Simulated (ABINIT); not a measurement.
# RbH (Fm-3m): G0W0 in ABINIT against the bands in the self-energy, part 2 of 2

Wanted: the cheapest bands in the self-energy that holds the gap of RbH (Fm-3m).

ABINIT 10.8.3; LDA and many-body steps on it, plane waves. Known limits of the many-body steps: not at the basis limit; no spin-orbit coupling.

So far. Step 2 (Screening, 4×4×4 mesh, 129 bands, screening to 176.9 eV): Local fields lower ε∞ by 13 %.

The database entry behind the starting cell differs from later determinations by our own check (0.1 to 0.3 % short, probably kX units), so it need not match the best structure at ambient conditions.

## 5. 36 bands

Level of this step: G0W0 on LDA, plane waves, norm-conserving pseudopotentials (ABINIT).

The self-energy is evaluated for the states that the input lists, and the levels follow from it, in one-shot runs by the linearised quasiparticle equation.

Input file run.abi:

```
acell 3*1.0 Angstrom
rprim 
  0.000000000000 3.018500000000 3.018500000000
  3.018500000000 0.000000000000 3.018500000000
  3.018500000000 3.018500000000 0.000000000000
ntypat 2
znucl 37 1
natom 2
typat 1 2
xred 
  0.000000000000 0.000000000000 0.000000000000
  0.500000000000 0.500000000000 0.500000000000
pp_dirpath "pseudos"
pseudos "Rb.upf, H.upf"
ecut 31
ngkpt 4 4 4
nshiftk 1
shiftk 0 0 0
kptopt 1
chksymbreak 0
istwfk *1
occopt 1
irdwfk 1
optdriver 4
nband 36
gwcalctyp 0
ecutsigx 31
symsigma 1
nkptgw 2
kptgw 
  0.5000000000 0.0000000000 0.0000000000
  0.0000000000 0.0000000000 0.0000000000
bdgw 
  3 8
  2 9
ecuteps 6.5
irdscr 1
ppmodel 1
indata_prefix "in"
outdata_prefix "out"
tmpdata_prefix "tmp"
```

Started as:

```
$ OMP_NUM_THREADS=1 mpirun -n 4 abinit run.abi > log
```

Output:

```text
.Version 10.8.3 of ABINIT. v10.8.2 released Aug 2026.

 Symmetries : space group Fm -3 m (#225); Bravais cF (face-center cubic)
[... echo of the input left out ...]
== DATASET  1 ==================================================================
-   mpi_nproc: 4, omp_nthreads: 1 (-1 if OMP is not activated)

--- !DatasetInfo
iteration_state: {dtset: 1, }
dimensions: {natom: 2, nkpt: 8, mband: 36, nsppol: 1, nspinor: 1, nspden: 1, mpw: 3119, }
cutoff_energies: {ecut:  31.0, pawecutdg:  -1.0, }
[...]
Band     E0 <VxcDFT>   SigX SigC(E0)      Z dSigC/dE  Sig(E)    E-E0       E
[...]
8   6.044  -8.470  -3.307  -3.125   0.823  -0.215  -6.793   1.678   7.721
        9   6.044  -8.470  -3.307  -3.125   0.823  -0.215  -6.793   1.678   7.721

== END DATASET(S) ==============================================================
================================================================================

 -outvars: echo values of variables after computation  --------
           etotal      0.0000000000E+00
            nband          36
             nkpt           8
          spgroup         225
 [... the other variables as echoed above ...]

 Calculation completed.
```

Wall time 6.3 s (4 MPI ranks of Arm Neoverse V2, shared host); peak memory 0.75 GiB.

This step gave:

```
G0W0 gap on the points computed              : 4.988 eV
starting gap on the mesh                     : 2.536 eV
k of the valence top                         : 0.5, 0, 0
k of the conduction bottom                   : 0.5, 0, 0
least direct G0W0 gap on the computed points : 4.988 eV
```

The gap on the mesh goes from 2.54 eV to 4.99 eV, a correction of +2.45 eV.

## 6. 78 bands

Edit run.abi of step 5 so:

```diff
@@ -24,3 +24,3 @@
 optdriver 4
-nband 36
+nband 78
 gwcalctyp 0
```

Output:

```text
.Version 10.8.3 of ABINIT. v10.8.2 released Aug 2026.

 Symmetries : space group Fm -3 m (#225); Bravais cF (face-center cubic)
[... echo of the input left out ...]
== DATASET  1 ==================================================================
-   mpi_nproc: 4, omp_nthreads: 1 (-1 if OMP is not activated)

--- !DatasetInfo
iteration_state: {dtset: 1, }
dimensions: {natom: 2, nkpt: 8, mband: 78, nsppol: 1, nspinor: 1, nspden: 1, mpw: 3119, }
cutoff_energies: {ecut:  31.0, pawecutdg:  -1.0, }
[...]
Band     E0 <VxcDFT>   SigX SigC(E0)      Z dSigC/dE  Sig(E)    E-E0       E
[...]
8   6.044  -8.470  -3.307  -3.356   0.821  -0.218  -6.987   1.484   7.527
        9   6.044  -8.470  -3.307  -3.356   0.821  -0.218  -6.987   1.484   7.527

== END DATASET(S) ==============================================================
================================================================================

 -outvars: echo values of variables after computation  --------
           etotal      0.0000000000E+00
            nband          78
             nkpt           8
          spgroup         225
 [... the other variables as echoed above ...]

 Calculation completed.
```

The job ended after 11 s (4 MPI ranks; peak memory 0.84 GiB; 45 s of CPU time).

Numbers from this step:

* G0W0 gap on the points computed: 5.079 eV
* starting gap on the mesh: 2.536 eV
* k of the valence top: 0.5, 0, 0
* k of the conduction bottom: 0.5, 0, 0
* least direct G0W0 gap on the computed points: 5.079 eV

Against the run before, the gap moves by +0.091 eV.

## 7. 129 bands

Edit run.abi of step 6 so:

```diff
@@ -24,3 +24,3 @@
 optdriver 4
-nband 78
+nband 129
 gwcalctyp 0
```

Output:

```text
.Version 10.8.3 of ABINIT. v10.8.2 released Aug 2026.

 Symmetries : space group Fm -3 m (#225); Bravais cF (face-center cubic)
[... echo of the input left out ...]
== DATASET  1 ==================================================================
-   mpi_nproc: 4, omp_nthreads: 1 (-1 if OMP is not activated)

--- !DatasetInfo
iteration_state: {dtset: 1, }
dimensions: {natom: 2, nkpt: 8, mband: 129, nsppol: 1, nspinor: 1, nspden: 1, mpw: 3119, }
cutoff_energies: {ecut:  31.0, pawecutdg:  -1.0, }
[...]
Band     E0 <VxcDFT>   SigX SigC(E0)      Z dSigC/dE  Sig(E)    E-E0       E
[...]
8   6.044  -8.470  -3.307  -3.435   0.820  -0.219  -7.052   1.418   7.462
        9   6.044  -8.470  -3.307  -3.435   0.820  -0.219  -7.052   1.418   7.462

== END DATASET(S) ==============================================================
================================================================================

 -outvars: echo values of variables after computation  --------
           etotal      0.0000000000E+00
            nband         129
             nkpt           8
          spgroup         225
 [... the other variables as echoed above ...]

 Calculation completed.
```

Elapsed: 17 s, on 4 MPI ranks; peak memory 1 GiB; 69 s of CPU time.

This step gave:

* G0W0 gap on the points computed: 5.103 eV
* starting gap on the mesh: 2.536 eV
* k of the valence top: 0.5, 0, 0
* k of the conduction bottom: 0.5, 0, 0
* least direct G0W0 gap on the computed points: 5.103 eV

Against the run before, the gap moves by +0.024 eV.

## 8. Side by side

Times are wall times on 4 MPI ranks of Arm Neoverse V2, shared host, good to a factor of about two. A run's time includes the screening step that it read.

| run | mesh | bands | screening cutoff (eV) | DFT gap (eV) | gap on the mesh (eV) | direct (eV) | ε∞ used | time |
| --- | --- | --- | --- | --- | --- | --- | --- | --- |
| 13 bands | 4×4×4 | 13 | 176.9 | 2.536 | 4.836 | 4.836 | 2.90 | 20 s |
| 16 bands | 4×4×4 | 16 | 176.9 | 2.536 | 4.858 | 4.858 | 2.90 | 20 s |
| 36 bands | 4×4×4 | 36 | 176.9 | 2.536 | 4.988 | 4.988 | 2.90 | 22 s |
| 78 bands | 4×4×4 | 78 | 176.9 | 2.536 | 5.079 | 5.079 | 2.90 | 27 s |
| 129 bands | 4×4×4 | 129 | 176.9 | 2.536 | 5.103 | 5.103 | 2.90 | 33 s |

## 9. Summary of results

```
13 bands     : 4.836 eV
16 bands     : 4.858 eV
36 bands     : 4.988 eV
78 bands     : 5.079 eV
129 bands    : 5.103 eV
known limits : not at the basis limit; no spin-orbit coupling
```

The setting moved: bands in the self-energy. From 13 bands to 129 bands the gap moves by +0.27 eV. The last step still moves it by +0.024 eV. Bands and screening cutoff are coupled, so a series along one setting does not show full convergence. Bands and cutoff are finite, so the gap is not at the basis limit. The miss can reach some tenths of an eV and take either sign; the mesh is an error of its own. In the G0W0 runs levels were corrected at 2 k points alone, so a gap called «on the mesh» is the least over those, and an edge elsewhere would be missed. The many-body steps are scalar-relativistic: spin-orbit coupling is not in them.

[Paths, hosts, dates, memory and timing lines, banners, echoed tables and standing remarks are left out of the program output.]

[Logs are printed without paths, hosts, clocks, repeated set-up lines and the standing remarks that a program may print on its own settings, such as how far it seeks lower states.]

[Runs of the session that timed out or met a known fault of the program may be left out.]

[Hosts, paths, dates, database ids (printed as entryN), source tags and the programs' standing remarks are cut or masked in the printed files.]

[G0W0 gaps are taken among the corrected bands and points alone; a level outside them can change the order at an edge.]

[Where the unnamed code stands beside ABINIT at settings called matched, ABINIT's density can come from a denser mesh and the files from another edition; pairs whose starting gaps differed by over 0.03 eV were left out, so agreement reads better than it is.]
